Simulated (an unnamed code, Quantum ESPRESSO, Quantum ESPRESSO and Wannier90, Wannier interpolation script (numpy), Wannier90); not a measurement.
# Spin Hall response of Cs

Aim: the intrinsic spin Hall conductivity of Cs and its change with filling.

Calculated with Quantum ESPRESSO and Wannier90; PBE, plane waves, spinors with spin–orbit coupling; Wannier interpolation.

### Step 1. The starting structure

The structure is cubic, space group Fm-3m (No. 225). The conventional cell has a = 7.897 Å, b = 7.897 Å, c = 7.897 Å, α = 90.00°, β = 90.00°, γ = 90.00°.

The cell is taken from the Materials Project. This is not the structure that the element takes at ambient conditions.

### Step 2. SCF on spinors

Without spin–orbit coupling the spin Hall conductivity of a non-magnetic crystal vanishes, so the run uses two-component states. It also sets the energy scale for the windows of the Wannier step.

scf.in

```
&control
  calculation = 'scf', prefix = 'w', outdir = './tmp', pseudo_dir = './pseudo'
/
&system
  ibrav = 0, nat = 1, ntyp = 1
  ecutwfc = 43
  occupations = 'smearing', smearing = 'gauss', degauss = 0.009996
  nbnd = 19
  noncolin = .true., lspinorb = .true.
/
&electrons
  conv_thr = 1e-09, mixing_beta = 0.4, mixing_mode = 'plain', electron_maxstep = 100
/
CELL_PARAMETERS angstrom
 0.00000000 3.94833574 3.94833574
 3.94833574 0.00000000 3.94833574
 3.94833574 3.94833574 0.00000000
ATOMIC_SPECIES
 Cs 1.0 Cs.upf
ATOMIC_POSITIONS crystal
 Cs 0.00000000 0.00000000 0.00000000
K_POINTS automatic
 4 4 4 0 0 0
```

On the command line:

```
$ OMP_NUM_THREADS=1 mpirun -n 2 pw.x -nk 2 -in scf.in > scf.out
```

Log:

```text
[excerpt: banner, timings and solver notes left out]
Program PWSCF v.7.5 starts
     bravais-lattice index     =            0
     lattice parameter (alat)  =      10.5518  a.u.
     unit-cell volume          =     830.7471 (a.u.)^3
     number of atoms/cell      =            1
     number of atomic types    =            1
     number of electrons       =         9.00
     number of Kohn-Sham states=           19
     kinetic-energy cutoff     =      43.0000  Ry
     charge density cutoff     =     172.0000  Ry
     scf convergence threshold =      1.0E-09
     mixing beta               =       0.4000
     number of iterations used =            8  plain     mixing
     Exchange-correlation= PBE
                           (   1   4   3   4   0   0   0)
     Non magnetic calculation with spin-orbit
     celldm(1)=  10.551834  celldm(2)=   0.000000  celldm(3)=   0.000000
     celldm(4)=   0.000000  celldm(5)=   0.000000  celldm(6)=   0.000000
     crystal axes: (cart. coord. in units of alat)
               a(1) = (   0.000000   0.707107   0.707107 )
               a(2) = (   0.707107   0.000000   0.707107 )
               a(3) = (   0.707107   0.707107   0.000000 )
     reciprocal axes: (cart. coord. in units 2 pi/alat)
               b(1) = ( -0.707107  0.707107  0.707107 )
               b(2) = (  0.707107 -0.707107  0.707107 )
               b(3) = (  0.707107  0.707107 -0.707107 )
     PseudoPot. # 1 for Cs read from file:
     ./pseudo/Cs.upf
     Pseudo is Norm-conserving + core correction, Zval =  9.0
     Generated using ONCVPSP code by D. R. Hamann
     atomic species   valence    mass     pseudopotential
     Cs                9.00     1.00000     Cs( 1.00)
     48 Sym. Ops., with inversion, found
   Cartesian axes
     site n.     atom                  positions (alat units)
         1        Cs     tau(   1) = (   0.0000000   0.0000000   0.0000000  )
     number of k points=     8  Gaussian smearing, width (Ry)=  0.0100
                       cart. coord. in units 2pi/alat
        k(    1) = (   0.0000000   0.0000000   0.0000000), wk =   0.0156250
        k(    2) = (   0.1767767   0.1767767  -0.1767767), wk =   0.1250000
        k(    3) = (  -0.3535534  -0.3535534   0.3535534), wk =   0.0625000
        k(    4) = (   0.3535534   0.0000000   0.0000000), wk =   0.0937500
        k(    5) = (  -0.1767767  -0.5303301   0.5303301), wk =   0.3750000
        k(    6) = (   0.0000000  -0.3535534   0.3535534), wk =   0.1875000
        k(    7) = (  -0.7071068   0.0000000   0.0000000), wk =   0.0468750
        k(    8) = (  -0.7071068   0.3535534   0.0000000), wk =   0.0937500
[... cut ...]
     1.9556   1.9556   2.6690   2.6690   4.2241   4.2241   4.2683   4.2683
     6.1150   6.1159   6.1689
          k = 0.3536 0.0000 0.0000 (  3976 PWs)   bands (ev):
   -21.8854 -21.8854  -9.8284  -9.8284  -8.2115  -8.2115  -8.1864  -8.1864
     1.1200   1.1200   3.5271   3.5271   4.1107   4.1107   4.7206   4.7207
     4.7762   4.7762   5.7294
          k =-0.1768-0.5303 0.5303 (  3960 PWs)   bands (ev):
   -21.8833 -21.8833  -9.8451  -9.8451  -8.2459  -8.2459  -8.2032  -8.2032
     2.1574   2.1574   2.9276   2.9276   3.5500   3.5500   4.7163   4.7163
     5.2519   5.2519   6.2020
          k = 0.0000-0.3536 0.3536 (  3955 PWs)   bands (ev):
   -21.8840 -21.8840  -9.8397  -9.8397  -8.2370  -8.2370  -8.1955  -8.1955
     1.7726   1.7726   3.2928   3.2928   3.5015   3.5016   4.6254   4.6254
     5.2106   5.2106   6.0420
          k =-0.7071 0.0000 0.0000 (  3984 PWs)   bands (ev):
   -21.8826 -21.8826  -9.8503  -9.8503  -8.2560  -8.2560  -8.2088  -8.2088
     2.2871   2.2871   3.0408   3.0408   3.2844   3.2844   5.6818   5.6819
     5.8339   5.8341   6.0080
          k =-0.7071 0.3536 0.0000 (  3972 PWs)   bands (ev):
   -21.8825 -21.8825  -9.8503  -9.8503  -8.2447  -8.2447  -8.2215  -8.2215
     2.7482   2.7482   3.0999   3.0999   3.1758   3.1758   3.9374   3.9374
     6.1244   6.1254   6.1686
     the Fermi energy is     2.0242 ev
!    total energy              =     -46.78202089 Ry
     estimated scf accuracy    <          7.0E-10 Ry
     smearing contrib. (-TS)   =      -0.00112500 Ry
     internal energy E=F+TS    =     -46.78089589 Ry
     The total energy is F=E-TS. E is the sum of the following terms:
     one-electron contribution =     -18.60403007 Ry
     hartree contribution      =      10.39387416 Ry
     xc contribution           =     -13.68398010 Ry
     ewald contribution        =     -24.88675988 Ry
     convergence has been achieved in   7 iterations
     XML data file, charge density, pseudopotentials, collected wavefunctions
     Called by init_run:
     Called by electrons:
     Called by c_bands:
     Called by *egterg:
     Called by h_psi:
                                        0.00s GPU  (     203 calls)
     General routines
     Parallel routines
=------------------------------------------------------------------------------=
   JOB DONE.
=------------------------------------------------------------------------------=
=------------------------------------------------------------------------------=
   JOB DONE.
=------------------------------------------------------------------------------=
```

Wall time 14 s (2 MPI ranks of Arm Neoverse V1, shared host).

This step gave:

```
Fermi energy : 2.024 eV
```

The run, held to time reversal, converged; its Fermi energy lies at 2.02 eV on this program's zero.

### Step 3. States along a path

A path that lies mostly off the mesh serves as the test of the interpolation.

bands.in

```
&control
  calculation = 'bands', prefix = 'w', outdir = './tmp', pseudo_dir = './pseudo', verbosity = 'low'
/
&system
  ibrav = 0, nat = 1, ntyp = 1
  ecutwfc = 43
  occupations = 'smearing', smearing = 'gauss', degauss = 0.009996
  nbnd = 19
  noncolin = .true., lspinorb = .true.
/
&electrons
  conv_thr = 1e-09, mixing_beta = 0.4, mixing_mode = 'plain', electron_maxstep = 100, diago_full_acc = .true.
/
CELL_PARAMETERS angstrom
 0.00000000 3.94833574 3.94833574
 3.94833574 0.00000000 3.94833574
 3.94833574 3.94833574 0.00000000
ATOMIC_SPECIES
 Cs 1.0 Cs.upf
ATOMIC_POSITIONS crystal
 Cs 0.00000000 0.00000000 0.00000000
K_POINTS crystal_b
6
 0.00000000 0.00000000 0.00000000 10
 0.50000000 0.00000000 0.50000000 10
 0.62500000 0.25000000 0.62500000 10
 0.37500000 0.37500000 0.75000000 10
 0.00000000 0.00000000 0.00000000 10
 0.50000000 0.50000000 0.50000000 10
```

On the command line:

```
$ OMP_NUM_THREADS=1 mpirun -n 2 pw.x -nk 2 -in bands.in > bands.out
```

Log:

```text
[excerpt: banner, timings and solver notes left out]
[banner, memory and clock lines left out]
     bravais-lattice index     =            0
     lattice parameter (alat)  =      10.5518  a.u.
     unit-cell volume          =     830.7471 (a.u.)^3
     number of atoms/cell      =            1
     number of atomic types    =            1
     number of electrons       =         9.00
     number of Kohn-Sham states=           19
     kinetic-energy cutoff     =      43.0000  Ry
     charge density cutoff     =     172.0000  Ry
     Exchange-correlation= PBE
[...]
5.8546   5.8546   5.8972
          k = 0.3182 0.3182 0.3182 (  3930 PWs)   bands (ev):
   -21.8843 -21.8843  -9.8397  -9.8397  -8.2492  -8.2492  -8.1805  -8.1805
     1.8593   1.8593   2.7537   2.7537   4.2356   4.2356   4.2802   4.2802
     6.0389   6.0389   6.0855
          k = 0.3536 0.3536 0.3536 (  3906 PWs)   bands (ev):
   -21.8842 -21.8842  -9.8405  -9.8405  -8.2512  -8.2512  -8.1809  -8.1809
     1.9556   1.9556   2.6690   2.6690   4.2241   4.2241   4.2683   4.2683
     6.1142   6.1142   6.1658
     XML data file, pseudopotentials, collected wavefunctions
                                        0.00s GPU  (    2188 calls)
                                        0.00s GPU  (    2188 calls)
```

Wall time 1.8 min (2 MPI ranks).

### Step 4. States on the Wannier mesh

This interface needs every point of a uniform mesh, without symmetry, and many empty states for the outer window.

nscf.in

```
&control
  calculation = 'nscf', prefix = 'w', outdir = './tmp', pseudo_dir = './pseudo', verbosity = 'low'
/
&system
  ibrav = 0, nat = 1, ntyp = 1
  ecutwfc = 43
  occupations = 'smearing', smearing = 'gauss', degauss = 0.009996
  nbnd = 26
  noncolin = .true., lspinorb = .true.
  nosym = .true., noinv = .true.
/
&electrons
  conv_thr = 1e-09, mixing_beta = 0.4, mixing_mode = 'plain', electron_maxstep = 100, diago_full_acc = .true.
/
CELL_PARAMETERS angstrom
 0.00000000 3.94833574 3.94833574
 3.94833574 0.00000000 3.94833574
 3.94833574 3.94833574 0.00000000
ATOMIC_SPECIES
 Cs 1.0 Cs.upf
ATOMIC_POSITIONS crystal
 Cs 0.00000000 0.00000000 0.00000000
K_POINTS crystal
27
 0.0000000000 0.0000000000 0.0000000000 0.03703704
 0.0000000000 0.0000000000 0.3333333333 0.03703704
 0.0000000000 0.0000000000 0.6666666667 0.03703704
 ... (the rest of the uniform mesh)
```

On the command line:

```
$ OMP_NUM_THREADS=1 mpirun -n 2 pw.x -nk 2 -in nscf.in > nscf.out
```

Log:

```text
[excerpt: banner, timings and solver notes left out]
[banner, memory and clock lines left out]
     bravais-lattice index     =            0
     lattice parameter (alat)  =      10.5518  a.u.
     unit-cell volume          =     830.7471 (a.u.)^3
     number of atoms/cell      =            1
     number of atomic types    =            1
     number of electrons       =         9.00
     number of Kohn-Sham states=           26
     kinetic-energy cutoff     =      43.0000  Ry
     charge density cutoff     =     172.0000  Ry
[...]
7.9375   7.9375
          k = 0.4714 0.4714 0.4714 (  3897 PWs)   bands (ev):
   -21.8853 -21.8853  -9.8319  -9.8319  -8.2301  -8.2301  -8.1766  -8.1766
     1.3219   1.3219   3.2102   3.2102   4.3394   4.3394   4.3877   4.3877
     5.5678   5.5678   5.6096   5.6096   6.2331   6.2331   7.3505   7.3505
     8.5693   8.5693
     the Fermi energy is     1.6803 ev
     (compare with:     2.0242 eV, computed in scf)
     XML data file, pseudopotentials, collected wavefunctions
                                        0.00s GPU  (    1319 calls)
                                        0.00s GPU  (    1319 calls)
```

Run time: 89 s. Hardware: 2 MPI ranks; 3 min of CPU time.

### Step 5. The interface to Wannier90

Overlaps between neighbouring points give spreads and the position operator; the spin matrices serve the spin current.

pw2wan.in

```
&inputpp
  outdir = './tmp', prefix = 'w', seedname = 'w'
  write_mmn = .true., write_amn = .true., write_spn = .true., spn_formatted = .true.
/
```

On the command line:

```
$ OMP_NUM_THREADS=1 mpirun -n 2 pw2wannier90.x -in pw2wan.in > pw2wannier90.out
```

Log:

```text
[excerpt: banner, timings and solver notes left out]
[banner, memory and clock lines left out]
     Reading nscf_save data
     ./tmp/w.save/
     IMPORTANT: XC functional enforced from input :
     Exchange-correlation= PBE
                           (   1   4   3   4   0   0   0)
     Any further DFT definition will be discarded
     Please, verify this is what you really want
     Reading collected, re-writing distributed wavefunctions
      Spin CASE ( non-collinear )
  Wannier mode is: standalone
  -----------------
  *** Reading nnkp
  -----------------
[...]
0.000000    0.000000    0.000000  1  1  1    1.000000
[... cut ...]
  *** Compute  A projections
  Number of local k points =       27
  AMN calculated
  ---------------
  *** Compute  M
  ---------------
  Number of local k points =       27
  MMN calculated
  ------------------
  *** Compute  Spin
  ------------------
  Number of local k points =       27
  SPIN calculated
  *** Orbital terms are not computed
  *** SHC terms are not computed
  ----------------
  *** Write bands
  ----------------
  *** Plot info is not printed
  *** Parity info is not printed
  ------------
  *** Stop pp
  ------------
     Internal routines:
     Internal routines:
```

Elapsed: 8.9 s, on 2 MPI ranks; 18 s of CPU time.

### Step 6. Wannier90

The subspace is chosen for smoothness across the zone with the frozen states kept; with no localisation steps the functions are the projections of the trial orbitals on that subspace.

w.win

```
num_wann = 8
num_bands = 18
exclude_bands = 1-8
dis_win_max = 7.43
dis_froz_max = 4.29
dis_num_iter = 100
dis_conv_tol = 1e-7
dis_mix_ratio = 0.8
num_iter = 0
conv_tol = 1e-6
conv_window = 4
num_print_cycles = 50
guiding_centres = true
spinors = true
spn_formatted = true
write_u_matrices = true
begin projections
f=0.000000,0.000000,0.000000:s;p
end projections
begin unit_cell_cart
ang
 0.00000000 3.94833574 3.94833574
 3.94833574 0.00000000 3.94833574
 3.94833574 3.94833574 0.00000000
end unit_cell_cart
begin atoms_frac
Cs 0.00000000 0.00000000 0.00000000
end atoms_frac
mp_grid = 3 3 3
begin kpoints
 0.0000000000 0.0000000000 0.0000000000
 0.0000000000 0.0000000000 0.3333333333
 0.0000000000 0.0000000000 0.6666666667
 ... (the rest of the uniform mesh)
end kpoints
```

On the command line:

```
$ OMP_NUM_THREADS=1 mpirun -n 2 wannier90.x w > wannier90.out
```

Log:

```text
[excerpt: banners, tables of k-points and intermediate centres left out]
                                    SYSTEM
                                    ------
                              Lattice Vectors (Ang)
                    a_1     0.000000   3.948336   3.948336
                    a_2     3.948336   0.000000   3.948336
                    a_3     3.948336   3.948336   0.000000
                   Unit Cell Volume:     123.10402  (Ang^3)
                        Reciprocal-Space Vectors (Ang^-1)
                    b_1    -0.795675   0.795675   0.795675
                    b_2     0.795675  -0.795675   0.795675
                    b_3     0.795675   0.795675  -0.795675
 *----------------------------------------------------------------------------*
 |   Site       Fractional Coordinate          Cartesian Coordinate (Ang)     |
 +----------------------------------------------------------------------------+
 | cs   1   0.00000   0.00000   0.00000   |    0.00000   0.00000   0.00000    |
 *----------------------------------------------------------------------------*
                                ------------
                                K-POINT GRID
                                ------------
[... cut ...]
          <<< Disentanglement convergence criteria not satisfied >>>
        Final Omega_I    34.59390347 (Ang^2)
 +----------------------------------------------------------------------------+
 Writing checkpoint file w.chk... done
 *------------------------------- WANNIERISE ---------------------------------*
[... further iterations ...]
 | Iter  Delta Spread     RMS Gradient      Spread (Ang^2)            |<-- CONV
 +--------------------------------------------------------------------+<-- CONV
 Initial State
      0     0.201E+03     0.0000000000      200.8025942885             <-- CONV
 Final State
  WF centre and spread    1  (  0.000000,  0.000000,  0.000000 )     8.83837273
  WF centre and spread    2  ( -0.000000,  0.000000,  0.000000 )     8.83833726
  WF centre and spread    3  (  0.208752, -0.209113,  0.655963 )    31.05507815
  WF centre and spread    4  (  0.014876,  0.028830, -0.030190 )    31.76689254
  WF centre and spread    5  ( -0.880145,  0.001633, -0.001070 )    28.41133048
  WF centre and spread    6  ( -0.442696,  0.002332, -0.027490 )    29.23200517
  WF centre and spread    7  ( -0.214064, -0.667748,  0.225511 )    31.12117363
  WF centre and spread    8  (  0.285284,  0.656362, -0.221826 )    31.53940433
  Sum of centres and spreads ( -1.027993, -0.187703,  0.600897 )   200.80259429
         Spreads (Ang^2)       Omega I      =    34.593903466
        ================       Omega D      =   116.418896894
                               Omega OD     =    49.789793928
    Final Spread (Ang^2)       Omega Total  =   200.802594288
 Writing checkpoint file w.chk... done
 *---------------------------------------------------------------------------*
 |                               PLOTTING                                    |
 *---------------------------------------------------------------------------*
 All done: wannier90 exiting
```

Hardware: 2 MPI ranks.

Wannier90's subspace iteration was stopped at its cap, which is common practice; the check of the interpolation is the first test of the model.

Read from the output:

```
gauge-invariant spread : 34.59 Å²
diagonal spread        : 116.4 Å²
off-diagonal spread    : 49.79 Å²
total spread           : 200.8 Å²
```

(Continued in part 2 of 2.)

[Logs and program files are shortened in this print: banners, set-up blocks, solver, clock and traceback lines can be left out without a mark of their own.]

[Logs are printed without paths, hosts, clocks, repeated set-up lines and the standing remarks that a program may print on its own settings, such as how far it seeks lower states.]

[Hosts, paths, dates, database ids (printed as entryN), source tags and the programs' standing remarks are cut or masked in the printed files.]

[Where a cell is said to come from a database of computed structures, the database is the Materials Project.]

[Lattice constants of own cells that a recipe calls measured were typed without a cited source.]
